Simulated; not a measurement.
# Angle-resolved view of the (001) face of NaBi (slab Na3Bi2)

How far below the vacuum do the levels of the (001) face of NaBi (slab Na3Bi2) lie, and where along the normal do they sit? Spin–orbit coupling is left out of the bands unless a step names it.

Method: DFT, LDA, plane-wave PAW, default files, scalar-relativistic.

Report form: the programs' logs are mostly left out.

### 1. Set-up

It takes space group P4/mmm (No. 123, tetragonal). Conventional cell: a = 3.405 Å, b = 3.405 Å, c = 4.867 Å, α = 90.00°, β = 90.00°, γ = 90.00°. Bi has 4 Bi at 3.41 Å and 8 Na at 3.42 Å nearest. Nearest to Na lie 4 Na at 3.41 Å and 8 Bi at 3.42 Å. Farther neighbours are not listed.

### 2. The crystal that the slab is cut from

The crystal itself, as given and without relaxation, is the reference for what the surface changes.

Input file input.yaml:

```yaml
crystal:
  lattice:
    - [3.40520362, 0.0, 0.0]
    - [0.0, 3.40520362, 0.0]
    - [0.0, 0.0, 4.86713862]
  atoms:
    - { symbol: Bi, position: [0.0, 0.0, 0.0] }
    - { symbol: Na, position: [0.5, 0.5, 0.5] }
kpoints:
  mp_grid: { grid: [12, 12, 8] }
scf:
  occupations: { method: fermi_dirac, width: 0.05 }
  n_extra_bands: 12
hamiltonian:
  xc: lda
  pseudopotentials: { kind: paw }
output:
  forces: true
  stress: true
  efg: { contact_densities: true }
  dos:
    projected: true
    de: 0.05
    e_range: [-30, 12]
    nscf_kmesh: { grid: [16, 16, 12] }
```

Run with:

```bash
$ dft run input.yaml --threads 2 --pin off --max-ram 4096MiB --backend cpu --events-out ev --progress --plain --runs-dir out
```

Elapsed: 4.9 s, on 2 threads of AMD EPYC 9R45, shared host; peak memory 0.53 GiB.

Numbers from this step:

```
free energy                                    : -13553.1455 eV
energy at zero smearing                        : -13553.1427 eV
smearing term TS                               : 0.005712 eV
Fermi energy                                   : 7.418 eV
symmetry operations                            : 16
pressure                                       : -1.993 GPa
zero of energy                                 : Fermi level
share of occupied states in no projected shell : 0.0027 of the occupied states in the window
DOS at the Fermi level                         : 0.7391 states/eV/cell
```

Simulated valence spectra by photon energy, shown to 13 eV, since a deeper line would dwarf them at some energies; the 100 % can be that line's tail at the edge; this run's widths, added to any smearing of the DOS itself: Gaussian 0.1 eV, Lorentzian 0.1 eV plus 0.08 an eV of depth. Table of intensity by binding energy, zero at the Fermi level; values in % of the maximum within 13 eV:

| binding energy (eV) | 21.2 eV | 100 eV | 1486.7 eV | 2150 eV | 5414.7 eV |
| --- | --- | --- | --- | --- | --- |
| -1.0 | 2.09 | 18.4 | 7.38 | 6.96 | 5.02 |
| -0.5 | 3.96 | 20.6 | 9.29 | 8.91 | 6.91 |
| 0.0 | 38.6 | 47.1 | 40.3 | 41.0 | 39.5 |
| 0.5 | 83.8 | 81.2 | 79.9 | 82.2 | 81.3 |
| 1.0 | 92.7 | 89.0 | 88.1 | 90.6 | 89.6 |
| 1.5 | 96.4 | 93.6 | 92.2 | 94.7 | 93.5 |
| 2.0 | 99.2 | 97.8 | 95.6 | 98.0 | 96.7 |
| 2.5 | 92.0 | 94.1 | 89.8 | 91.8 | 90.1 |
| 3.0 | 75.0 | 82.8 | 75.0 | 76.4 | 74.1 |
| 3.5 | 56.7 | 69.5 | 58.6 | 59.5 | 56.9 |
| 4.0 | 28.9 | 49.2 | 34.5 | 34.5 | 31.6 |
| 4.5 | 7.34 | 34.0 | 16.3 | 15.7 | 12.5 |
| 5.0 | 3.46 | 32.6 | 13.6 | 12.8 | 9.39 |
| 5.5 | 2.26 | 33.5 | 13.3 | 12.5 | 8.84 |
| 6.0 | 1.76 | 35.0 | 13.8 | 12.9 | 9.05 |
| 6.5 | 1.55 | 37.0 | 14.8 | 13.8 | 9.72 |
| 7.0 | 1.56 | 39.4 | 16.2 | 15.2 | 10.9 |
| 7.5 | 1.79 | 42.4 | 18.3 | 17.3 | 12.8 |
| 8.0 | 2.44 | 46.4 | 22.0 | 20.9 | 16.4 |
| 8.5 | 4.29 | 52.7 | 30.2 | 29.2 | 25.0 |
| 9.0 | 9.09 | 64.5 | 49.0 | 48.3 | 45.5 |
| 9.5 | 14.6 | 77.7 | 69.6 | 69.3 | 67.7 |
| 10.0 | 20.0 | 91.8 | 91.0 | 91.0 | 90.7 |
| 10.5 | 20.9 | 99.9 | 98.9 | 98.8 | 98.4 |
| 11.0 | 14.4 | 98.3 | 86.1 | 85.4 | 82.9 |
| 11.5 | - | 95.2 | 70.3 | 69.0 | 63.9 |
| 12.0 | - | 90.5 | 51.1 | 49.2 | 41.3 |
| 12.5 | - | 91.3 | 41.3 | 39.0 | 28.9 |

The spectra weight each projected shell by its atomic cross section (Dirac–Hartree–Slater) and angular factor, for unpolarised light with the analyser at 54.7° from the beam. Broadening, on top of any smearing of the DOS itself: a Gaussian of 0.1 eV and a Lorentzian of 0.1 eV plus 0.08 times the binding energy (full widths), Fermi edge at 20 K. Curves are cut 10 eV under the photon energy, above any shell that the free atom's threshold puts out of reach, or at the lower edge of the window: 11.2 eV at 21.2 eV, 25.9 eV at 100 eV, 25.9 eV at 1486.7 eV, 25.9 eV at 2150 eV and 25.9 eV at 5414.7 eV. Dipole terms alone, which is rough above 3 keV; no background, satellites or final-state effects.

Share of each shell in the spectrum's area (%), by photon energy:

| shell | 21.2 eV | 100 eV | 1486.7 eV | 2150 eV | 5414.7 eV |
| --- | --- | --- | --- | --- | --- |
| Bi 6s | 11.7 | 0.4 | 2.4 | 2.6 | 4.7 |
| Bi 6p | 87.6 | 0.8 | 3.0 | 3.5 | 5.7 |
| Bi 5d | 0.0 | 47.1 | 88.9 | 90.7 | 88.6 |
| Na 2p | 0.0 | 51.7 | 5.6 | 3.2 | 0.9 |

At the Fermi level the DOS is 0.74 states/eV a cell, and on the broadened curves Bi 6p holds 90 % of the total there.

### 3. Relaxation

System of this step: Na3Bi2. The cell holds 5 atoms: 3 Na and 2 Bi. Its edges and angles: a = 3.405 Å, b = 3.405 Å, c = 25.734 Å, α = 90.0°, β = 90.0°, γ = 90.0°. It derives from NaBi. How the cell was made: not stoichiometric; both faces alike. Regions: L1, 1 atom (1 Na); L2, 1 atom (1 Bi); L3, 1 atom (1 Na); rest, 2 atoms (1 Bi and 1 Na). Vacuum lies along c.

The cut or typed positions aren't at rest, and spectra shift with geometry, so the relaxation comes first. 1 atoms are held to stand for the bulk.

Input file input.yaml:

```yaml
crystal:
  lattice:
    - [3.40520362, 0.0, 0.0]
    - [0.0, 3.40520362, 0.0]
    - [0.0, 0.0, 25.73427724]
  atoms:
    - { symbol: Na, position: [0.5, 0.5, 0.689130574] }
    - { symbol: Bi, position: [1.0, 1.0, 0.594565287] }
    - { symbol: Na, position: [0.5, 0.5, 0.5] }
    - { symbol: Bi, position: [1.0, 1.0, 0.405434713] }
    - { symbol: Na, position: [0.5, 0.5, 0.310869426] }
kpoints:
  mp_grid: { grid: [10, 10, 1] }
scf:
  occupations: { method: fermi_dirac, width: 0.05 }
  n_extra_bands: 8
hamiltonian:
  xc: lda
  pseudopotentials: { kind: paw }
output:
  forces: true
  write_potential: true
  volumetric_format: []
relax:
  f_tol: 0.03
  max_steps: 45
  constraints: [{ sites: [2] }]
```

The job ended after 8.9 s (2 threads; peak memory 0.63 GiB).

The steps of the relaxation:

| step | energy less that of the first step (eV) | largest force component (eV/Å) |
| --- | --- | --- |
| 1 | 0.0000 | 0.3474 |
| 2 | -0.0911 | 0.2012 |
| 3 | -0.1258 | 0.0801 |
| 4 | -0.1280 | 0.0336 |
| 5 | -0.1286 | 0.0015 |

The run keeps the 16 symmetry operations that it works with, so distortions that break them were not tested.

The atoms that moved most (Å):

| atom | dx | dy | dz | length |
| --- | --- | --- | --- | --- |
| Na1 | 0.000 | 0.000 | -0.415 | 0.415 |
| Na5 | 0.000 | 0.000 | 0.415 | 0.415 |
| Bi2 | 0.000 | 0.000 | -0.102 | 0.102 |
| Bi4 | 0.000 | 0.000 | 0.102 | 0.102 |

The relaxed structure:

```xyz
5
Lattice="3.4052 0.0000 0.0000 0.0000 3.4052 0.0000 0.0000 0.0000 25.7343" Properties=species:S:1:pos:R:3
Na    1.7026    1.7026   17.3188
Bi    3.4052    3.4052   15.1986
Na    1.7026    1.7026   12.8671
Bi    3.4052    3.4052   10.5357
Na    1.7026    1.7026    8.4155
```

This step gave:

```
free energy               : -28572.6034 eV
energy at zero smearing   : -28572.5945 eV
smearing term TS          : 0.01787 eV
Fermi energy              : 1.694 eV
work function, upper face : 2.899 eV
work function, lower face : 2.899 eV
```

The relaxation ends 26 meV an atom lower, with a largest force component of 0.0015 eV/Å on the free atoms.

### 4. Bands by layer

The main run: bands along the zone's path, each state's share in the top and middle regions, the DOS and the planar potential.

Input file input.yaml:

```yaml
crystal:
  lattice:
    - [3.40520362, 0.0, 0.0]
    - [0.0, 3.40520362, 0.0]
    - [0.0, 0.0, 25.73427724]
  atoms:
    - { symbol: Na, position: [0.5, 0.5, 0.6729855986] }
    - { symbol: Bi, position: [1.0, 1.0, 0.590597775] }
    - { symbol: Na, position: [0.5, 0.5, 0.5] }
    - { symbol: Bi, position: [1.0, 1.0, 0.409402225] }
    - { symbol: Na, position: [0.5, 0.5, 0.3270144014] }
kpoints:
  mp_grid: { grid: [12, 12, 1] }
scf:
  occupations: { method: fermi_dirac, width: 0.05 }
  n_extra_bands: 8
hamiltonian:
  xc: lda
  pseudopotentials: { kind: paw }
output:
  forces: true
  write_potential: true
  volumetric_format: []
  efg: { contact_densities: true }
  dos:
    projected: true
    de: 0.05
    e_range: [-30, 12]
    method: { smearing: { sigma: 0.15, scheme: gaussian } }
  eigenstates:
    kpoints:
      - [0.5, 0.5, 0.0]
      - [0.475, 0.475, 0.0]
      - [0.45, 0.45, 0.0]
      - [0.425, 0.425, 0.0]
      - [0.4, 0.4, 0.0]
      - [0.375, 0.375, 0.0]
      # [... 40 more points ...]
      - [0.5, 0.42857143, 0.0]
      - [0.5, 0.46428571, 0.0]
    e_range: [-8.0, 4.0]
    unfold:
      supercell_matrix: [[1, 0, 0], [0, 1, 0], [0, 0, 1]]
      layers:
        axis: 3
        edges: [0.155435, 0.429076, 0.452717, 0.547283, 0.570924, 0.844565]
```

The job ended after 7.9 s (2 threads; peak memory 0.76 GiB).

This step gave:

```
free energy                                    : -28572.5701 eV
energy at zero smearing                        : -28572.5576 eV
smearing term TS                               : 0.02495 eV
Fermi energy                                   : 1.742 eV
share of occupied states in no projected shell : 0.0041 of the occupied states in the window
DOS at the Fermi level                         : 2.875 states/eV/cell
work function, upper face                      : 2.869 eV
work function, lower face                      : 2.869 eV
```

A(k,E), total over k along the path and E. Zero: Fermi level.

Ten even steps from '0' (0.01 eV⁻¹) to '9' (6.84 eV⁻¹), each cell a mean:
```
232200012236986422112344333332
210120001247442210111224322012
000012000163232000023334310000
000002200430002000132222200000
110000224400001102210000200011
011000036200001222100000010110
211100142122222320000000032112
011111441221112210000001122210
000115410001110020001221114000
000166200000000021110011211200
012652110000000013112111000220
776200111100000123210000000157
210000011111111112300000002322
000000001100000110210000132000
000000000012121100022123310000
000000000000000000002221000000
000000000000000000000000000000
000000000000000000000000000000
000000000000000000000000000000
000000000000000000000000000000
000000000000000000000000000000
000000000000000000000000000000
```
Columns: k along the path (Å⁻¹) from 0 to 3.15; rows upwards: E (eV) from -7.7 to 2.97.

A(k,E), top over k along the path and E. Zero: Fermi level.

Ten even steps from '_' (0.00 eV⁻¹) to '@' (2.17 eV⁻¹), each cell a mean:
```
::------..____..::::::**@@##**==::::..::--==++++====------::
::..__::--______..::==%%==++::::..__....::----++==--::__..::
________::::______::**--::==::________::======++--..________
__________--::____++--______--______::==--::::::::__________
....______..----++++________......::--..________::______....
__....______..==%%--..______..------..____________::__....__
........____..++--::::::::::--==--..______________--::__....
____........++==::::::::::::::--..____________..::--::..____
______....**++..______......__..::______..::::..__..==______
______..**##--__________________::......______....__..::____
....--##**::..::________________..--..........________::::..
%%%%##--..__....::..__________..::--::..______________..**%%
::::..________..__..::::::::::..__::--______________::==--::
________________....__________....__::::________..----______
____________________..........________----::::----..________
________________________________________::--::..____________
____________________________________________________________
____________________________________________________________
____________________________________________________________
____________________________________________________________
____________________________________________________________
____________________________________________________________
```
Columns: k along the path (Å⁻¹) from 0 to 3.15; rows upwards: E (eV) from -7.7 to 2.97.

A(k,E), middle over k along the path and E. Zero: Fermi level.

Values in eV⁻¹, 12 rows by 16 columns, each cell a mean:
```
0.24 0.16 0.07 0.04 0.14 0.19 0.35 0.26 0.19 0.26 0.20 0.32 0.30 0.25 0.31 0.25
0.05 0.03 0.11 0.05 0.04 0.25 0.16 0.18 0.05 0.04 0.30 0.29 0.37 0.21 0.04 0.05
0.16 0.05 0.03 0.13 0.20 0.09 0.02 0.07 0.06 0.12 0.11 0.13 0.07 0.08 0.06 0.16
0.30 0.19 0.06 0.10 0.25 0.12 0.08 0.10 0.17 0.07 0.02 0.02 0.03 0.17 0.21 0.30
0.06 0.27 0.24 0.26 0.08 0.11 0.14 0.13 0.13 0.03 0.09 0.15 0.17 0.30 0.30 0.06
0.04 0.15 0.48 0.21 0.06 0.02 0.02 0.02 0.06 0.17 0.25 0.32 0.31 0.14 0.11 0.05
0.25 0.18 0.06 0.27 0.19 0.12 0.09 0.11 0.15 0.36 0.17 0.05 0.03 0.02 0.10 0.24
0.02 0.01 0.01 0.03 0.24 0.29 0.23 0.27 0.30 0.12 0.10 0.04 0.07 0.13 0.07 0.02
0.01 0.01 0.01 0.01 0.02 0.07 0.16 0.11 0.03 0.01 0.07 0.13 0.09 0.02 0.01 0.01
0.00 0.00 0.00 0.00 0.01 0.01 0.01 0.01 0.01 0.01 0.01 0.01 0.01 0.00 0.00 0.00
0.00 0.00 0.00 0.00 0.00 0.00 0.00 0.00 0.00 0.00 0.00 0.00 0.00 0.00 0.00 0.00
0.00 0.00 0.00 0.00 0.00 0.00 0.00 0.00 0.00 0.00 0.00 0.00 0.00 0.00 0.00 0.00
```
Columns: k along the path (Å⁻¹) from 0 to 3.15; rows upwards: E (eV) from -7.7 to 2.97.

Peaks of A(k,E) at the labelled points: for each region the eleven nearest the zero at most, each over 6 % of that point's highest, and the highest may be left out; weight and spread sum the levels within three half widths or 0.3 eV, so near peaks share levels. Peaks of the spectral function, the first 40 of 57 rows:

| point | weight on | E (eV) | A (1/eV) | weight near the peak | rms spread of levels (eV) |
| --- | --- | --- | --- | --- | --- |
| M | total | -2.72 | 7.127 | 4 | 0.066 |
| M | total | -0.2 | 2.225 | 1 | 0 |
| M | total | 0.7 | 2.232 | 1 | 0 |
| M | total | 2.32 | 2.555 | 2 | 0.174 |
| M | total | 2.64 | 2.613 | 2 | 0.174 |
| M | top | -2.7 | 2.699 | 1.516 | 0.066 |
| M | top | -0.2 | 0.573 | 0.254 | 0 |
| M | top | 0.7 | 0.704 | 0.316 | 0 |
| M | top | 2.32 | 0.857 | 0.716 | 0.173 |
| M | top | 2.64 | 0.981 | 0.716 | 0.173 |
| M | middle | -2.74 | 0.527 | 0.288 | 0.064 |
| M | middle | -0.2 | 0.71 | 0.328 | 0 |
| M | middle | 0.7 | 0.359 | 0.156 | 0 |
| M | middle | 2.3 | 0.378 | 0.224 | 0.161 |
| M | middle | 2.64 | 0.248 | 0.224 | 0.161 |
| Γ | total | -4.16 | 2.184 | 1 | 0 |
| Γ | total | -3.22 | 2.194 | 1 | 0 |
| Γ | total | -0.88 | 2.272 | 1 | 0 |
| Γ | total | -0.24 | 2.283 | 1 | 0 |
| Γ | total | 1.8 | 2.499 | 1 | 0 |
| Γ | total | 2.76 | 9.523 | 6 | 0.12 |
| Γ | top | -4.16 | 0.569 | 0.257 | 0 |
| Γ | top | -3.22 | 0.776 | 0.356 | 0 |
| Γ | top | -0.88 | 0.949 | 0.419 | 0 |
| Γ | top | -0.24 | 0.984 | 0.434 | 0 |
| Γ | top | 1.8 | 0.818 | 0.328 | 0 |
| Γ | top | 2.74 | 3.143 | 1.903 | 0.11 |
| Γ | middle | -4.16 | 0.737 | 0.345 | 0 |
| Γ | middle | -3.22 | 0.278 | 0.122 | 0 |
| Γ | middle | -0.88 | 0.327 | 0.149 | 0 |
| Γ | middle | -0.24 | 0.162 | 0.066 | 0 |
| Γ | middle | 1.8 | 0.348 | 0.153 | 0 |
| Γ | middle | 2.74 | 0.659 | 0.389 | 0.098 |
| X | total | -4.48 | 2.872 | 2 | 0.11 |
| X | total | -4.32 | 2.874 | 2 | 0.11 |
| X | total | -2.06 | 2.215 | 1 | 0 |
| X | total | -1.18 | 2.215 | 1 | 0 |
| X | total | 1.24 | 2.419 | 1 | 0 |
| X | total | 1.76 | 2.823 | 2 | 0.152 |
| X | total | 2.04 | 2.837 | 2 | 0.152 |

The DOS has structure finer than the step of the table below, so its rows give means over 1 eV, whole bins alone (the curve runs from -27.0 to 3.88 eV). Peaks (eV: height): total -25.0: 42.7, -24.5: 20.6, -22.4: 62.0; Bi 6p -3.8: 1.58, -2.8: 2.64, -1.5: 2.64, 0.1: 1.80; Bi 6s -10.5: 2.21; Na 3s 1.3: 1.43, 2.0: 1.45, 2.6: 1.06, 3.0: 1.13; Na 3p* 3.7: 3.37.

* holds the states left over by the projection beside any projected weight of its own. The DOS by E, zero at the Fermi level; means over each step; values in states/eV/cell:

| E (eV) | total | Bi 6p | Bi 6s | Na 3s | Na 3p* | Bi 5d | Na 2p |
| --- | --- | --- | --- | --- | --- | --- | --- |
| -26 | 0.00143 | 0 | 0 | 0 | 0 | 0 | 0.00142 |
| -25 | 14.8 | 0.0157 | 0.00158 | 0.00545 | 0 | 0.00618 | 14.8 |
| -24 | 3.17 | 0.00409 | 3.1e-4 | 0.00112 | 0 | 0.00175 | 3.17 |
| -23 | 5.79 | 0.00226 | 8.1e-4 | 0.00108 | 0.00234 | 5.78 | 0 |
| -22 | 14.2 | 0.00417 | 0.00116 | 0.00236 | 0.00576 | 14.2 | 0 |
| -21 | 0 | 0 | 0 | 0 | 0 | 0 | 0 |
| -20 | 0 | 0 | 0 | 0 | 0 | 0 | 0 |
| -19 | 0 | 0 | 0 | 0 | 0 | 0 | 0 |
| -18 | 0 | 0 | 0 | 0 | 0 | 0 | 0 |
| -17 | 0 | 0 | 0 | 0 | 0 | 0 | 0 |
| -16 | 0 | 0 | 0 | 0 | 0 | 0 | 0 |
| -15 | 0 | 0 | 0 | 0 | 0 | 0 | 0 |
| -14 | 0 | 0 | 0 | 0 | 0 | 0 | 0 |
| -13 | 0 | 0 | 3.0e-5 | 1.1e-5 | 0 | 0 | 0 |
| -12 | 0.712 | 0.0274 | 0.564 | 0.118 | 0.00165 | 4.0e-4 | 0 |
| -11 | 1.70 | 0.107 | 1.47 | 0.118 | 0.00459 | 0.00109 | 0 |
| -10 | 1.30 | 0.0813 | 1.19 | 0.0181 | 0.00301 | 6.9e-4 | 0 |
| -9 | 0.294 | 0.00893 | 0.284 | 3.2e-4 | 5.8e-4 | 0 | 0 |
| -8 | 0 | 0 | 0 | 0 | 0 | 0 | 0 |
| -7 | 0 | 0 | 0 | 0 | 0 | 0 | 0 |
| -6 | 0 | 0 | 0 | 0 | 0 | 0 | 0 |
| -5 | 0.0323 | 0.0290 | 5.8e-6 | 0.00317 | 9.8e-5 | 0 | 0 |
| -4 | 1.25 | 1.06 | 0.0171 | 0.166 | 0.00703 | 4.9e-4 | 0 |
| -3 | 2.38 | 1.97 | 0.0707 | 0.310 | 0.0249 | 0.00152 | 0 |
| -2 | 2.35 | 1.99 | 0.0769 | 0.245 | 0.0454 | 0.00160 | 0 |
| -1 | 2.09 | 1.63 | 0.0960 | 0.278 | 0.0848 | 0.00129 | 0 |
| 0 | 2.04 | 1.31 | 0.0881 | 0.490 | 0.149 | 0.00123 | 0 |
| 1 | 1.98 | 0.799 | 0.0420 | 0.925 | 0.217 | 0.00109 | 0 |
| 2 | 2.79 | 0.982 | 0.0346 | 1.05 | 0.724 | 0.00122 | 0 |
| 3 | 4.27 | 0.996 | 0.0200 | 0.900 | 2.35 | 9.5e-4 | 0 |

Sums over each group's atoms; a table of it gives point samples, which can step over narrow peaks. DOS of the group against E, zero at the Fermi level; 7 of 12 lines; values in states/eV:

| E (eV) | layer 2: Bi 6p | other layers: Bi 6p | layer 2: Bi 6s | other layers: Bi 6s | layer 1: Na 3s | other layers: Na 3s | layer 3: Na 3s |
| --- | --- | --- | --- | --- | --- | --- | --- |
| -26 | 0 | 0 | 0 | 0 | 0 | 0 | 0 |
| -25 | 0.0155 | 0.0155 | 0.00164 | 0.00164 | 0.00561 | 0.00561 | 6.8e-4 |
| -24 | 4.8e-5 | 4.8e-5 | 3.5e-6 | 3.5e-6 | 1.5e-6 | 1.5e-6 | 2.3e-5 |
| -23 | 4.5e-6 | 4.5e-6 | 1.4e-6 | 1.4e-6 | 0 | 0 | 6.7e-7 |
| -22 | 2.0e-4 | 2.0e-4 | 5.6e-5 | 5.6e-5 | 4.9e-5 | 4.9e-5 | 9.1e-5 |
| -21 | 0 | 0 | 0 | 0 | 0 | 0 | 0 |
| -20 | 0 | 0 | 0 | 0 | 0 | 0 | 0 |
| -19 | 0 | 0 | 0 | 0 | 0 | 0 | 0 |
| -18 | 0 | 0 | 0 | 0 | 0 | 0 | 0 |
| -17 | 0 | 0 | 0 | 0 | 0 | 0 | 0 |
| -16 | 0 | 0 | 0 | 0 | 0 | 0 | 0 |
| -15 | 0 | 0 | 0 | 0 | 0 | 0 | 0 |
| -14 | 0 | 0 | 0 | 0 | 0 | 0 | 0 |
| -13 | 0 | 0 | 0 | 0 | 0 | 0 | 0 |
| -12 | 0.00913 | 0.00913 | 0.330 | 0.330 | 0.0396 | 0.0396 | 0.0815 |
| -11 | 0.0554 | 0.0554 | 0.683 | 0.683 | 0.0342 | 0.0342 | 0.0556 |
| -10 | 0.0431 | 0.0431 | 0.553 | 0.553 | 0.00423 | 0.00423 | 0.00554 |
| -9 | 0.00164 | 0.00164 | 0.106 | 0.106 | 1.6e-5 | 1.6e-5 | 1.2e-5 |
| -8 | 0 | 0 | 0 | 0 | 0 | 0 | 0 |
| -7 | 0 | 0 | 0 | 0 | 0 | 0 | 0 |
| -6 | 0 | 0 | 0 | 0 | 0 | 0 | 0 |
| -5 | 1.6e-5 | 1.6e-5 | 0 | 0 | 7.5e-7 | 7.5e-7 | 2.2e-6 |
| -4 | 0.680 | 0.680 | 0.0130 | 0.0130 | 0.0567 | 0.0567 | 0.104 |
| -3 | 1.14 | 1.14 | 0.0501 | 0.0501 | 0.120 | 0.120 | 0.101 |
| -2 | 0.867 | 0.867 | 0.0251 | 0.0251 | 0.0878 | 0.0878 | 0.0478 |
| -1 | 0.662 | 0.662 | 0.0234 | 0.0234 | 0.0687 | 0.0687 | 0.0127 |
| 0 | 0.851 | 0.851 | 0.0690 | 0.0690 | 0.347 | 0.347 | 0.0237 |
| 1 | 0.276 | 0.276 | 0.0117 | 0.0117 | 0.315 | 0.315 | 0.0161 |
| 2 | 0.512 | 0.512 | 0.0149 | 0.0149 | 0.436 | 0.436 | 0.369 |
| 3 | 0.582 | 0.582 | 0.00966 | 0.00966 | 0.275 | 0.275 | 0.544 |

[end of part 1 of 2]

[Logs are printed without paths, hosts, clocks, repeated set-up lines and the standing remarks that a program may print on its own settings, such as how far it seeks lower states.]

[Hosts, paths, dates, database ids (printed as entryN), source tags and the programs' standing remarks are cut or masked in the printed files.]

[Maps of the electrostatic potential energy from the program leave out the sawtooth potential of an applied field or a dipole correction, so their vacuum need not be flat; work functions include it.]
